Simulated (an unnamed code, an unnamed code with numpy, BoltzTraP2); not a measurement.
# AlP: band edges, effective masses and transport, part 2 of 2

How do electrons and holes move in AlP? Find the band edges, their curvature and the transport coefficients against doping.

unnamed code; DFT LDA, scalar-relativistic, plane waves, PAW.

So far, gap on the ground-state mesh (eV): step 2 (a first look on a coarse mesh) 1.43; step 3 (k-mesh 8×8×8, smearing width 0.02 eV) 1.44; step 5 (k-mesh 8×8×8, smearing width 0.01 eV, other band count) 1.44. Also hole density-of-states mass at 300 K (m_e): step 6 (transport from the interpolated bands) 2.33.

The database entry behind the starting cell differs from later determinations by our own check (0.1 to 0.3 % short, probably kX units), so it need not match the best structure at ambient conditions.

### 7. BoltzTraP2

A public code on the same bands checks the own sums.

This step: DFT LDA, scalar-relativistic, plane waves, PAW; rigid bands, constant relaxation time (BoltzTraP2 26.3.1).

Command:

```bash
> btp2 -vv -n 2 interpolate -m 8 -e -0.1 -E 0.1 boltztrap.boltztrap
> btp2 -vv -n 2 integrate interpolation.bt2 300:1000:300
```

Run time: 7.1 s. Hardware: 2 threads of Arm Neoverse V1, shared host; peak memory 0.62 GiB.

Resolved: 1.6 or more steps of the interpolation mesh to the thermal or Fermi wavevector, and some 400 points in the thermal shell; interpolated between the rows of .condtens and .halltens to the stated doping; x, y and z agree. Transport, by row:

| T (K) | doping (cm^-3, + holes) | mu - E_VBM (eV) | S x (uV/K) | sigma/tau x (1/(Ω m s)) | kappa_e/tau x (W/(m K s)) | R_H xyz, B along z (cm³/C) | resolved by the mesh |
| --- | --- | --- | --- | --- | --- | --- | --- |
| 300 | -1.00e21 | 1.844 | -27.3 | 6.41e19 | 4.72e14 | -0.00466 | yes |
| 300 | -3.00e20 | 1.635 | -51.8 | 2.21e19 | 1.56e14 | -0.0182 | no |
| 300 | -1.00e20 | 1.532 | -100.8 | 8.04e18 | 5.14e13 | -0.0561 | no |
| 300 | -3.00e19 | 1.468 | -176.2 | 2.46e18 | 1.49e13 | -0.194 | no |
| 300 | -1.00e19 | 1.429 | -261.3 | 8.28e17 | 4.78e12 | -0.586 | no |
| 300 | -1.00e18 | 1.364 | -455.3 | 8.29e16 | 4.67e11 | -5.89 | no |
| 300 | 1.00e18 | 0.1159 | 606.3 | 5.28e16 | 2.49e11 | 5.45 | yes |
| 300 | 1.00e19 | 0.0556 | 408 | 5.29e17 | 2.52e12 | 0.542 | yes |
| 300 | 3.00e19 | 0.0254 | 313.7 | 1.59e18 | 7.66e12 | 0.179 | yes |
| 300 | 1.00e20 | -0.0119 | 211.9 | 5.26e18 | 2.66e13 | 0.0522 | yes |
| 300 | 3.00e20 | -0.0581 | 125.7 | 1.51e19 | 8.78e13 | 0.0168 | no |
| 300 | 1.00e21 | -0.1492 | 63.2 | 4.60e19 | 3.10e14 | 0.00469 | yes |
| 600 | -1.00e21 | 1.836 | -56.8 | 6.40e19 | 9.17e14 | -0.0046 | yes |
| 600 | -3.00e20 | 1.623 | -101.2 | 2.16e19 | 2.84e14 | -0.0178 | yes |
| 600 | -1.00e20 | 1.508 | -169.3 | 7.69e18 | 9.19e13 | -0.0554 | no |
| 600 | -3.00e19 | 1.422 | -261.5 | 2.36e18 | 2.70e13 | -0.188 | yes |
| 600 | -1.00e19 | 1.358 | -352.5 | 7.92e17 | 8.90e12 | -0.567 | yes |
| 600 | -1.00e18 | 1.236 | -549.2 | 7.94e16 | 8.85e11 | -5.69 | yes |
| 600 | 1.00e18 | 0.2877 | 685.1 | 4.90e16 | 5.02e11 | 5.03 | yes |
| 600 | 1.00e19 | 0.168 | 487 | 4.90e17 | 5.05e12 | 0.503 | yes |
| 600 | 3.00e19 | 0.1098 | 392.8 | 1.47e18 | 1.52e13 | 0.167 | yes |
| 600 | 1.00e20 | 0.0429 | 290.7 | 4.85e18 | 5.15e13 | 0.0497 | yes |
| 600 | 3.00e20 | -0.0275 | 201.5 | 1.43e19 | 1.60e14 | 0.0163 | yes |
| 600 | 1.00e21 | -0.136 | 117.4 | 4.50e19 | 5.60e14 | 0.00466 | yes |
| 900 | -1.00e21 | 1.823 | -84.4 | 6.36e19 | 1.34e15 | -0.00452 | yes |
| 900 | -3.00e20 | 1.6 | -143.3 | 2.10e19 | 4.03e14 | -0.0173 | yes |
| 900 | -1.00e20 | 1.468 | -220.1 | 7.35e18 | 1.32e14 | -0.054 | yes |
| 900 | -3.00e19 | 1.356 | -316.7 | 2.25e18 | 3.90e13 | -0.183 | yes |
| 900 | -1.00e19 | 1.266 | -409.3 | 7.53e17 | 1.29e13 | -0.55 | yes |
| 900 | -1.00e18 | 1.085 | -606.2 | 7.55e16 | 1.35e12 | -5.51 | yes |
| 900 | 1.00e18 | 0.4789 | 735.5 | 4.66e16 | 8.46e11 | 4.81 | yes |
| 900 | 1.00e19 | 0.2999 | 538.7 | 4.65e17 | 7.44e12 | 0.482 | yes |
| 900 | 3.00e19 | 0.2135 | 444.4 | 1.39e18 | 2.24e13 | 0.16 | yes |
| 900 | 1.00e20 | 0.1162 | 341.9 | 4.62e18 | 7.50e13 | 0.0479 | yes |
| 900 | 3.00e20 | 0.0198 | 250.7 | 1.37e19 | 2.28e14 | 0.0158 | yes |
| 900 | 1.00e21 | -0.1121 | 159 | 4.41e19 | 7.87e14 | 0.00456 | yes |

Where its mesh resolves the carriers it lies within 2 µV/K of the own sums, in the mean over directions.

### 8. Transport again, with the gap or the interpolation changed

Another number of star functions tests whether the interpolation has settled.

This step: DFT LDA, scalar-relativistic, plane waves, PAW (unnamed code with numpy post-processing).

Numbers from this step:

```
hole density-of-states mass at 300 K     : 2.32 m_e, all valleys
electron density-of-states mass at 300 K : 0.769 m_e, all valleys; rough where light
```

Mean of the diagonal. Table of Seebeck coefficient by n-type doping:

| n-type doping (cm^-3) | 300 K (μV/K) | 600 K (μV/K) | 900 K (μV/K) |
| --- | --- | --- | --- |
| 1.0e17 | -654 | -747 | -756 |
| 1.0e18 | -456 | -548 | -606 |
| 3.0e18 | -362 | -454 | -512 |
| 1.0e19 | -261 | -352 | -409 |
| 3.0e19 | -176 | -261 | -316 |
| 1.0e20 | -98.3 | -169 | -220 |
| 3.0e20 | -53 | -102 | -144 |
| 1.0e21 | -28.2 | -56.6 | -84.2 |

Mean of the diagonal. The Seebeck coefficient by p-type doping:

| p-type doping (cm^-3) | 300 K (μV/K) | 600 K (μV/K) | 900 K (μV/K) |
| --- | --- | --- | --- |
| 1.0e17 | 804 | 884 | 816 |
| 1.0e18 | 605 | 686 | 736 |
| 3.0e18 | 511 | 591 | 643 |
| 1.0e19 | 407 | 488 | 539 |
| 3.0e19 | 313 | 394 | 445 |
| 1.0e20 | 212 | 292 | 342 |
| 3.0e20 | 128 | 202 | 251 |
| 1.0e21 | 64.3 | 118 | 159 |

Settings: bands on 20×20×20 points, 3700 star functions (12 a point), sums on 120×120×120; no shift of the gap.

For p-type 1e18 cm⁻³ at 900 K the Seebeck coefficient goes from 736 to 736 µV/K.

### 9. Summary of results

```yaml
gap: 1.438 eV, indirect
valence_band_maximum: Γ
conduction_band_minimum: X
electron_masses_m: 0.243, 0.243, 0.78
electron_valleys: 3
hole_masses_along_100_from_the_top_branch_down_m: 0.506, 0.506, 0.186
hole_masses_along_111_from_the_top_branch_down_m: 1.38, 1.38, 0.131
seebeck_coefficient_at_300_k_n_type_1e19_cm_minus3_x_y_z: -261, -261, -261 µV/K
seebeck_coefficient_at_300_k_p_type_1e19_cm_minus3_x_y_z: 407, 407, 407 µV/K
```

AlP has an indirect gap of 1.44 eV at this level, from Γ to X, with conductivity masses of 0.32 mₑ (from the curvature) for electrons and 0.53 mₑ (thermal average) for holes. The conduction valley is strongly anisotropic: its heaviest mass is 3.2 times its lightest. The valence top is 3-fold degenerate, so holes have several branches whose masses depend on direction. At 1e20 cm⁻³ and 300 K the power factor over τ is larger for holes, by a factor of 3.0; equal relaxation times are assumed, which favours heavy bands. BoltzTraP2 and the finer own interpolation differ by 0 µV/K in the median over 29 shared points, 2 at most. Between 1e17 and 1e18 cm⁻³ the Seebeck coefficient of holes falls by 198 µV/K, the (k/e) ln 10 = 198 µV/K a decade of a non-degenerate gas. Semilocal functionals usually give gaps that are too small, and light masses that are too light along with them. Without spin–orbit coupling the valence top is threefold; the coupling would split off one band and change the heavy-hole masses.

[Launcher and loader lines and one remark on files are left out of these logs.]

[Logs are printed without paths, hosts, clocks, repeated set-up lines and the standing remarks that a program may print on its own settings, such as how far it seeks lower states.]

[Hosts, paths, dates, database ids (printed as entryN), source tags and the programs' standing remarks are cut or masked in the printed files.]
